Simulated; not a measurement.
# Quasiparticle gap of MoS2 (2H monolayer)

How far does one-shot GW move the PBE gap of MoS2 (2H monolayer)?

Program: an electronic-structure code. Level of theory: PBE, then G0W0 on it, plane waves, PAW. Results are calculated unless marked as measured.

**The experiments to reproduce.**

- Gap 2.5 eV: fundamental (single-particle) direct gap, lower bound from photocurrent onset; photocurrent spectroscopy; 77 K; monolayer (suspended monolayer device) (“Probing excitonic states in suspended two-dimensional semiconductors by photocurrent spectroscopy”, 2014, pmc:4198869).

- Gap 1.8 eV: optical gap, lowest direct exciton at K from PL; photoluminescence, 514.5 nm excitation; monolayer (exfoliated natural molybdenite monolayer on SiO2) (“Electroluminescence in Single Layer MoS2”, 2012, arxiv:1211.4311).

- Gap 2.4 eV: quasiparticle gap of monolayer from STS; scanning tunnelling spectroscopy; monolayer (CVD-grown on highly oriented pyrolytic graphite, n-type, UHV) on HOPG (“Nanoscale redox mapping at the MoS2-liquid interface”, 2021, pmc:7910562).

- Gap 1.83 eV: optical gap from PL peak (neutral exciton X); micro-photoluminescence, 532 nm excitation; monolayer (cracked regions of monolayer annealed at 500 C in vacuum, oxygen adsorbed) on SiO2/Si (“Strong Photoluminescence Enhancement of MoS2 through Defect Engineering and Oxygen Bonding”, 2014, arxiv:1405.4334).

- Gap 2 eV: quasiparticle gap from STS, about 4 nm away from grain boundary; scanning tunnelling spectroscopy; 300 K; monolayer on HOPG (“Evolution of Metastable Defects and Its Effect on the Electronic Properties of MoS2 Films”, 2018, pmc:5928116).

This is a selection; 32 further reports are not listed.

### Step 1. Set-up

The cell holds 3 atoms: 1 Mo and 2 S. Cell: a = 3.154 Å, b = 3.154 Å, c = 29.500 Å, α = 90.0°, β = 90.0°, γ = 120.0°. Vacuum lies along c.

The structure was relaxed with PBE-D3(BJ). The runs that relaxed it are not among those shown. The default PAW set here is soft_2. Its files were made with PBE. The Coulomb interaction is cut off across the vacuum.

### Step 2. Bands along the symmetry lines

The cheap functional maps the bands first; the places of the edges decide which points the dearer methods must see.

This step: DFT, PBE, plane waves, PAW.

Input file input.yaml:

```yaml
crystal:
  lattice:
    - [3.1539850766, 0.0, 0.0]
    - [-1.5769925383, 2.7314311995, 0.0]
    - [0.0, 0.0, 29.5]
  atoms:
    - { symbol: Mo, position: [0.3333333333, 0.6666666667, 0.5] }
    - { symbol: S, position: [0.6666666667, 0.3333333333, 0.553136382] }
    - { symbol: S, position: [0.6666666667, 0.3333333333, 0.446863618] }
  periodic: [true, true, false]
kpoints:
  mp_grid: { grid: [9, 9, 1] }
  band_path:
    path:
      - [0, 0, 0]
      - [0.5, 0, 0]
      - [0.3333333333333, 0.3333333333333, 0]
      - [0, 0, 0]
    npoints: 10
hamiltonian:
  xc: pbe
scf:
  occupations: { method: fermi_dirac, width: 0.02 }
  n_extra_bands: 5
output:
  eigenvalues: true
  write_density: true
  write_potential: true
  elf: true
  volumetric_format: npy
```

Run with:

```bash
$ dft run input.yaml --threads 3 --pin off --max-ram 92160MiB --backend cuda --events-out ev --progress --plain --runs-dir out --devices 1 --max-vram 13GiB  # rebuilt from the run's record
```

Numbers of over 12 decimals in the logs are rounded to 6 here.

The program printed:

```text
scf.n_extra_bands = 5 over 13 filled bands (N_el = 26.0): the run solves 18 bands
GPUs: using 1 of 1 available (devices: 1).
Engine: dft, x86_64-unknown-linux-gnu
Pseudopotentials: kind: paw
Pseudopotential: Mo, paw, valence charge 14, recommended cutoff 420 eV (normal), Mo.paw
Pseudopotential: S, paw, valence charge 6, recommended cutoff 420 eV (normal), S.paw
Functional definition: PBE
  parameter kappa = 0.804
  parameter beta = 0.066725
  exchange = pbe_x(kappa = kappa, mu = beta*pi^2/3)
  correlation = pbe_c(beta = beta)
device memory: the entry about to start is reckoned to put 1.6 GiB on a device that reports 39.7 GiB free (of which the cap on the GPU budget leaves the run 13.0 GiB)
GPU FFT provider: cuFFT
GPU libraries: cuBLAS 13.8.2, cuFFT 12.4.0, cuSOLVER 12.3.4
Crystal: 3 atoms, lattice volume = 254.139 Å³
Basis set: ecut = 420 eV, 4935 PW (Γ)
Bands: 18, of which v1, the nominal top of the filled ones, is band 13 counted from 1 (12 counted from 0)
Symmetry: 12 space group operations
Space group: P-6m2 (ITA 187), of the structure as read, at distance tolerance 6.3e-5 Å
k-points: 12 of 81 (time reversal used)
Non-local potential: Mo, projectors of the file, l = 0: 3, l = 1: 2, l = 2: 2, l = 3: 1
Non-local potential: S, projectors of the file, l = 0: 2, l = 1: 2, l = 2: 2
PAW form: soft (Blöchl's): semilocal exchange-correlation on the pseudo side does not see the compensation charge
PAW one-centre angular grid: Mo, 590 points (default); XC on 64 Gauss nodes
PAW one-centre angular grid: S, 110 points (default); XC on 64 Gauss nodes
Initial density: superposition of atomic densities (neutral atoms: chi_scale 0, normalization atom), corrected by the library's trained network
Initial wavefunctions: pseudopotential atomic-orbital guess
GPU buffer pool allocated for 115200 grid points (all kernels)
GPU transforms: local potential and band sums: pruned to the plane-wave sphere, on 24×24×200
Functional: x = pbe(κ = 0.804, μ = 0.219515), c = pbe(β = 0.066725)
SCF iter   1: F=—  HF=-6762.797486 eV  |F-HF|=—  |Δ(HF+E_count)|=         —  Δρ=2.54e-3  dr2=6.04e-3  ethr=1.77e-3  ⟨swp⟩=17.4  Hψ=2322  notcnv=0
preconditioner: auto → none  [insulator: Δε(μ)=1.778 eV  Ē_g=8.857 eV  σ=0.020 eV  W_gap=1.00  n_scr=16 (ndim 8)  ℏωp=9.9 eV  f_vac=0.761  D(μ)=0.00/eV (n_scr^D=0)  ε∞_Penn≈2.2]
SCF iter   2: F=—  HF=-6762.805539 eV  |F-HF|=—  |Δ(HF+E_count)|=   8.05e-3  Δρ=1.75e-3  dr2=1.25e-2  ethr=2.32e-5  ⟨swp⟩=4.0  Hψ=726  notcnv=0  defer=12
SCF iter   3: F=—  HF=-6762.806318 eV  |F-HF|=—  |Δ(HF+E_count)|=   7.79e-4  Δρ=1.36e-3  dr2=8.19e-3  ethr=2.32e-5  ⟨swp⟩=3.4  Hψ=490  notcnv=0  defer=12
SCF iter   4: F=—  HF=-6762.806707 eV  |F-HF|=—  |Δ(HF+E_count)|=   3.89e-4  Δρ=5.67e-4  dr2=1.51e-3  ethr=2.32e-5  ⟨swp⟩=2.1  Hψ=258  notcnv=0  defer=12
SCF iter   5: F=—  HF=-6762.806869 eV  |F-HF|=—  |Δ(HF+E_count)|=   1.63e-4  Δρ=9.79e-5  dr2=1.52e-5  ethr=5.82e-6  ⟨swp⟩=2.8  Hψ=338  notcnv=0  defer=12
SCF iter   6: F=—  HF=-6762.806887 eV  |F-HF|=—  |Δ(HF+E_count)|=   1.79e-5  Δρ=5.94e-5  dr2=2.45e-5  ethr=5.83e-8  ⟨swp⟩=3.2  Hψ=467  notcnv=0  defer=12
SCF iter   7: F=—  HF=-6762.806886 eV  |F-HF|=—  |Δ(HF+E_count)|=   1.39e-6  Δρ=2.42e-5  dr2=5.03e-6  ethr=5.83e-8  ⟨swp⟩=2.2  Hψ=306  notcnv=0  defer=12
SCF iter   8: F=-6762.806886 eV  HF=-6762.806886 eV  |F-HF|=2.32e-8  |Δ(HF+E_count)|=   4.67e-7  Δρ=4.65e-6  dr2=2.95e-8  ethr=3.85e-10  ⟨swp⟩=13.4  Hψ=1317  notcnv=0
SCF 1 converged in 8 iterations: F = -6762.806886 eV  dr2 = 2.95e-8
  greatest PAW one-centre occupation: 0.998 electrons in one spin orbital (limit 2), on the Mo atom at site 0 (counted from 0), in its partial waves of l = 0
device memory: the entry about to start is reckoned to put 1.6 GiB on a device that reports 37.8 GiB free (of which the cap on the GPU budget leaves the run 13.0 GiB)
NSCF: frozen V_eff on 31 k-points, pencils in batches of 32, up to order 80
WARN: The output density's exchange-correlation potential varies sharply where the density is thin. Do not read a vacuum level from v_tot or v_xc, or from such a field of the output density. On a cell that repeats whose density bears no net charge and no dipole along the vacuum's axis use v_es (v_loc + v_h of the components); under efield.dipole_correction with no amplitude use v_es + v_field, which holds any externa [...]
SCF converged after 8 iterations
Free energy (F): -6762.806886 eV
Harris-Foulkes:  -6762.806886 eV  (|F-HF|=2.32e-8)
Internal energy: -6762.806886 eV  (E = F + TS)
E sigma→0 (E₀):  -6762.806886 eV
Fermi energy:    -5.031405 eV
--- Per-component energies (eV) ---
  E_band       = -575.822254
  E_kinetic    = 656.244565
  E_local      = -43989.746445  (includes V_loc(G=0)·N_el)
  E_nonlocal   = 199.140087
  E_hartree    = 21558.461499
  E_xc         = -378.539405
  E_vxc        = -405.024749  (∫ρ·V_xc dr)
  E_paw        = -4401.551205  (= ΣΔE_a)
  E_vpaw       = -153.366617  (= ΣTr[D̂ρ^β])
  E_aug_tail   = 0.000040  (compensation charges beyond the density's cutoff)
  E_ewald      = 19593.183980
  E_smearing   = -0.000000  (= −TS)
  E_closure    = 0.000000  (closes the sum)
  Σ components = -6762.806886   (vs F -6762.806886, Δ=0.00e0)
--- Band table (eV; the first three rows and the last of 12) ---
  k-point 0: bands = [... 9 lower, -7.7729, -7.3681, -7.3681, -6.0019, -3.0805, -3.0805, -2.8444, -2.8444, ... 1 higher]
  k-point 1: bands = [... 9 lower, -8.2985, -7.6534, -7.0115, -6.0898, -3.3120, -3.2755, -3.0459, -2.7732, ... 1 higher]
  k-point 2: bands = [... 9 lower, -8.2326, -7.7916, -7.1658, -6.5318, -3.7530, -3.4277, -3.0976, -2.1896, ... 1 higher]
  k-point 11: bands = [... 9 lower, -9.4707, -8.8374, -8.1192, -5.9200, -4.1430, -2.8844, -2.3041, -0.9169, ... 1 higher]
```

Wall time 6.6 s (1 × NVIDIA H100 80GB HBM3 (shared by 6 runs) with 3 threads of AMD EPYC 7R13 (Zen 3), shared host); peak memory 0.96 GiB; 5.6 s of CPU time.

This step gave:

* filled bands: 13
* gap: 1.777 eV
* valence top at: K
* conduction bottom at: K
* least direct gap: 1.777 eV
* cell height: 29.5 Å
* thickness between outer atoms: 3.135 Å
* ionisation potential (top face): 5.920 eV
* electron affinity (top face): 4.143 eV

The gap is direct, at (0.333, 0.333, 0.000).

The electronic bands at the labelled points (eV, zero at the top of the highest nominally filled band):

```
  point  band 10  band 11  band 12  band 13  band 14  band 15  band 16  band 17
      Γ    -1.85    -1.45    -1.45    -0.08     2.84     2.84     3.08     3.08
halfway    -2.46    -1.72    -1.35    -0.76     2.17     2.41     2.97     3.86
      M    -3.15    -1.93    -0.90    -0.64     2.35     2.85     3.91     4.37
halfway    -3.16    -2.35    -1.93    -0.30     2.23     3.13     3.51     4.48
      K    -3.55    -2.92    -2.20     0.00     1.78     3.04     3.62     5.00
halfway    -3.22    -1.93    -1.05    -0.80     1.93     2.54     2.73     4.25
      Γ    -1.85    -1.45    -1.45    -0.08     2.84     2.84     3.08     3.08
```

Electrostatic potential energy in the ca plane at fractional y = 0.333, with atoms of S within 0.2 Å of it. With pseudopotentials it is smooth inside the atoms' cores, unlike the true potential.

Ten even steps from '0' (-41 eV) to '9' (0 eV), each cell a mean:
```
99999999999999999974347777763368999999999999
99999999999999999840004888610017999999999999
99999999999999999820103788501106999999999999
99999999999999999850005888620027999999999999
99999999999999999985457777764479999999999999
99999999999999999998887645788899999999999999
99999999999999999999987534689999999999999999
99999999999999999998887655788899999999999999
```
Columns run along c (16.0 Å, from fractional 0.20 to 0.74 of the cell; values clipped at the 3rd and 97th percentile), rows up along a (3.2 Å). Atoms in or near the plane, at fractional coordinates: S at (0.55, 0.67), S at (0.45, 0.67).

ELF in the ca plane at fractional y = 0.333, with atoms of S within 0.2 Å of it. It is the smooth field of the valence electrons, not physical close to the nuclei.

Values, 5 rows by 16 columns, each cell a mean:
```
0.00 0.00 0.00 0.00 0.02 0.34 0.83 0.75 0.44 0.46 0.75 0.82 0.32 0.02 0.00 0.00
0.00 0.00 0.00 0.00 0.04 0.52 0.91 0.31 0.49 0.51 0.32 0.91 0.51 0.04 0.00 0.00
0.00 0.00 0.00 0.00 0.02 0.34 0.82 0.73 0.44 0.46 0.73 0.82 0.33 0.02 0.00 0.00
0.00 0.00 0.00 0.00 0.00 0.04 0.26 0.43 0.26 0.26 0.43 0.25 0.04 0.00 0.00 0.00
0.00 0.00 0.00 0.00 0.00 0.03 0.24 0.41 0.25 0.25 0.41 0.23 0.03 0.00 0.00 0.00
```
Columns run along c (16.0 Å, from fractional 0.20 to 0.74 of the cell), rows up along a (3.2 Å). Atoms in or near the plane, at fractional coordinates: S at (0.55, 0.67), S at (0.45, 0.67).

### Step 3. G0W0 on the 9×9×1 mesh

Now the one-shot GW correction: screening in the RPA, then the self-energy of the levels asked for.

This step: G0W0 on PBE, plane waves, PAW.

input.yaml, the sections that differ from step 2:

```yaml
kpoints:
  mp_grid: { grid: [9, 9, 1] }
scf:
  occupations: { method: fixed }
  convergence: { dr2_threshold: 1.0e-10 }
gw:
  n_empty_bands: 337
  ecut_chi: 70.0
  qp_bands: [v2, c2]
  qp_kpoints: band_edges
  screening: { model: contour_deformation }
# crystal, hamiltonian: as in step 2
# output: removed
```

The program printed:

```text
GPUs: using 1 of 1 available (devices: 1).
[...]
GPU FFT provider: cuFFT
GPU libraries: cuBLAS 13.8.2, cuFFT 12.4.0, cuSOLVER 12.3.4
Crystal: 3 atoms, lattice volume = 254.139 Å³
Basis set: ecut = 420 eV, 4935 PW (Γ)
Bands: 17, of which v1, the nominal top of the filled ones, is band 13 counted from 1 (12 counted from 0)
Symmetry: 12 space group operations
[...]
k-points: 12 of 81 (time reversal used)
[...]
GPU buffer pool allocated for 115200 grid points (all kernels)
[...]
SCF iter   1: F=—  HF=-6762.797440 eV  |F-HF|=—  |Δ(HF+E_count)|=         —  Δρ=2.54e-3  dr2=5.92e-3  ethr=1.77e-3  ⟨swp⟩=7.8  Hψ=1417  notcnv=0  defer=24
[...]
SCF iter  11: F=-6762.806886 eV  HF=-6762.806886 eV  |F-HF|=0.00e0  |Δ(HF+E_count)|=  1.00e-11  Δρ=3.57e-8  dr2=4.26e-12  ethr=1.00e-12  ⟨swp⟩=10.3  Hψ=1151  notcnv=0
SCF 1 converged in 11 iterations: F = -6762.806886 eV  dr2 = 4.26e-12
[...]
NSCF: frozen V_eff on 12 k-points, pencils in batches of 32, up to order 68
the band table was solved once the SCF had ended and its energy, with any forces and stress, was formed, with the checks that follow a solve (1835 applications of the Hamiltonian). They found nothing against the state; the energy, forces and stress were not computed again (output.eigenvalues in the input reference)
[...]
NSCF: frozen V_eff on 12 k-points
G₀W₀ screening: q 1/12
[... further progress lines ...]
[...]
SCF converged after 11 iterations
Free energy (F): -6762.806886 eV
[...]
Internal energy: -6762.806886 eV  (E = F + TS)
E sigma→0 (E₀):  -6762.806886 eV
Fermi energy:    -5.920219 eV
[...]
--- Band table (eV; the first three rows and the last of 12) ---
  k-point 0: bands = [... 9 lower, -7.7731, -7.3684, -7.3684, -6.0021, -3.0807, -3.0807, -2.8445, -2.8445]
  k-point 1: bands = [... 9 lower, -8.2988, -7.6536, -7.0117, -6.0900, -3.3122, -3.2757, -3.0461, -2.7734]
  k-point 2: bands = [... 9 lower, -8.2328, -7.7918, -7.1660, -6.5320, -3.7532, -3.4279, -3.0978, -2.1898]
  k-point 11: bands = [... 9 lower, -9.4709, -8.8376, -8.1194, -5.9202, -4.1432, -2.8846, -2.3043, -0.9171]
--- G₀W₀: contour deformation, 6 samples at zero and on the imaginary axis and 2 off it, 81 q-points, 337 empty bands' worth ---
  eigenvalues of the whole cell's RPA ε∞ on this k-mesh (on a slab, of 1 + 4πα/V) = 1.1677, 3.8838, 3.8838; static W/v taken at q = 0 is 0.473788
  bands read: the sum over 350 bands ends inside a degenerate multiplet in 1 slot, whose members it reads at an even weight; the widest, k=0: bands 350 to 351 (counted from 1) at 1/2 each
  gw.qp_kpoints: band_edges: 12 of 12 stored k-points solved, in 1 pass; an edge of the gap read off the rows below is read off those points alone
    ik  band        ε_KS         Σx   Σc(E_QP)       V_xc       Z   E_QP_lin       E_QP  E_QP is
     0    12     -7.3684   -20.2668     1.5751   -18.6752  0.7202    -7.3849    -7.3849  root
     0    13     -6.0021   -18.5847     0.9410   -17.5846  0.7214    -6.0612    -6.0611  root
     0    14     -3.0807   -13.7226    -3.9477   -18.4666  0.7222    -2.2644    -2.2844  root
     0    15     -3.0807   -13.7226    -3.9477   -18.4666  0.7222    -2.2644    -2.2844  root
     1    12     -7.0117   -18.4758     2.0247   -16.1735  0.7250    -7.2912    -7.2892  root
     1    13     -6.0900   -18.9093     0.9979   -17.8682  0.7201    -6.1332    -6.1332  root
     1    14     -3.3122   -13.4002    -3.7833   -17.8937  0.7164    -2.5850    -2.6019  root
     1    15     -3.2757   -13.7554    -4.0052   -18.5739  0.7280    -2.4425    -2.4624  root
     2    12     -7.1660   -18.0182     2.3302   -15.3202  0.7201    -7.5378    -7.5338  root
     2    13     -6.5320   -19.2789     1.2003   -18.0469  0.7153    -6.5637    -6.5636  root
     2    14     -3.7532   -13.2599    -3.7313   -17.6966  0.7238    -3.0330    -3.0478  root
     2    15     -3.4279   -14.4531    -3.8054   -19.0262  0.7140    -2.6408    -2.6601  root
     3    12     -7.2130   -19.5389     2.0318   -17.3500  0.7168    -7.3708    -7.3701  root
     3    13     -6.9204   -18.8000     1.3547   -17.3599  0.7140    -7.0060    -7.0058  root
     3    14     -3.6370   -15.4165    -3.9854   -20.2402  0.7140    -2.7764    -2.7988  root
     3    15     -3.5672   -14.1335    -4.0333   -18.9337  0.7158    -2.7808    -2.8003  root
     4    12     -6.8670   -18.9376     2.0044   -16.7180  0.7238    -7.0834    -7.0822  root
     4    13     -6.6476   -18.1582     1.3402   -16.6420  0.7248    -6.8242    -6.8235  root
     4    14     -3.5936   -16.5088    -4.2900   -21.7138  0.7092    -2.6503    -2.6787  root
     4    15     -3.1610   -15.3888    -4.4926   -20.7133  0.7010    -2.2999    -2.3291  root
     5    12     -6.8455   -18.3138     2.1565   -15.8347  0.7262    -7.1708    -7.1681  root
     5    13     -6.3623   -19.3353     1.1367   -18.1742  0.7167    -6.3867    -6.3866  root
     5    14     -3.7375   -13.2103    -3.6469   -17.5537  0.7242    -3.0268    -3.0410  root
     5    15     -3.3904   -13.8220    -4.1312   -18.7928  0.7315    -2.5300    -2.5508  root
     6    12     -7.1007   -18.5405     2.3252   -15.8888  0.7197    -7.4301    -7.4271  root
     6    13     -6.7453   -19.6661     1.3191   -18.3365  0.7125    -6.7557    -6.7557  root
     6    14     -3.9379   -13.6203    -3.6594   -18.0008  0.7258    -3.2022    -3.2168  root
     6    15     -3.4106   -14.9560    -4.1402   -19.9111  0.7101    -2.5722    -2.5957  root
     7    12     -7.5869   -18.9475     2.5382   -16.1005  0.7077    -7.8986    -7.8956  root
     7    13     -6.5613   -19.2159     1.2711   -17.8885  0.7196    -6.6177    -6.6176  root
     7    14     -3.6721   -14.9046    -3.9209   -19.6204  0.7171    -2.8574    -2.8772  root
     7    15     -3.2345   -15.8416    -4.5172   -21.2301  0.7022    -2.3324    -2.3631  root
     8    12     -7.6489   -18.3021     2.2962   -15.7026  0.7130    -7.9557    -7.9523  root
     8    13     -6.3089   -18.8014     1.1066   -17.6162  0.7253    -6.3876    -6.3874  root
     8    14     -3.5820   -16.4052    -4.1510   -21.4386  0.7088    -2.6730    -2.6995  root
     8    15     -2.9617   -15.7440    -4.6617   -21.2522  0.6967    -2.0813    -2.1152  root
     9    12     -7.3381   -18.9042     2.4607   -16.1311  0.7138    -7.6534    -7.6505  root
     9    13     -6.5978   -19.6329     1.1885   -18.4508  0.7150    -6.5914    -6.5914  root
     9    14     -3.7685   -13.9099    -3.6797   -18.3065  0.7233    -3.0366    -3.0516  root
     9    15     -3.2002   -16.2547    -4.6014   -21.7540  0.7000    -2.2687    -2.3024  root
    10    12     -7.8276   -19.3017     2.6617   -16.3501  0.7009    -8.1206    -8.1176  root
    10    13     -6.2141   -19.2058     0.7806   -18.4472  0.7217    -6.1923    -6.1922  root
    10    14     -3.7926   -16.0299    -3.8036   -20.6614  0.7147    -2.9435    -2.9647  root
    10    15     -2.7115   -15.3667    -4.7004   -20.8857  0.6942    -1.8573    -1.8930  root
    11    12     -8.1194   -19.9215     2.8036   -16.8732  0.6885    -8.3666    -8.3641  root
    11    13     -5.9202   -19.2579     0.4628   -18.8632  0.7237    -5.8521    -5.8520  root
    11    14     -4.1432   -16.2064    -3.5494   -20.5806  0.7208    -3.3004    -3.3184  root
    11    15     -2.8846   -12.6504    -4.3193   -17.7782  0.7240    -2.0542    -2.0761  root
```

Run time: 97 s. Hardware: 1 × NVIDIA H100 80GB HBM3 (shared by 6 runs) with 3 threads; peak memory 1.7 GiB.

Numbers from this step:

```
bands summed                                 : 350
plane waves in the screening matrix          : 329
q-points in the mesh                         : 81
G0W0 gap on the mesh                         : 2.534 eV
k of the valence top                         : 0.3333, 0.3333, 0
k of the conduction bottom                   : 0.3333, 0.3333, 0
starting gap on the mesh                     : 1.777 eV
Z at the valence top                         : 0.7237
Z at the conduction bottom                   : 0.7208
least direct G0W0 gap on the computed points : 2.534 eV
```

The gap on the mesh goes from 1.78 eV to 2.53 eV, a correction of +0.76 eV. Between the two edge states, bare exchange in place of the xc potential would open the gap by 4.77 eV, and correlation takes back 4.01 eV.

(Continued in part 2 of 2.)

[Paths, hosts, dates, memory and timing lines, banners, echoed tables and standing remarks are left out of the program output.]

[Logs are printed without paths, hosts, clocks, repeated set-up lines and the standing remarks that a program may print on its own settings, such as how far it seeks lower states.]

[Runs of the session that timed out or met a known fault of the program may be left out.]

[Cells called generated may have been cut or substituted from an entry of the Crystallography Open Database or the Materials Project.]

[Hosts, paths, dates, database ids (printed as entryN), source tags and the programs' standing remarks are cut or masked in the printed files.]
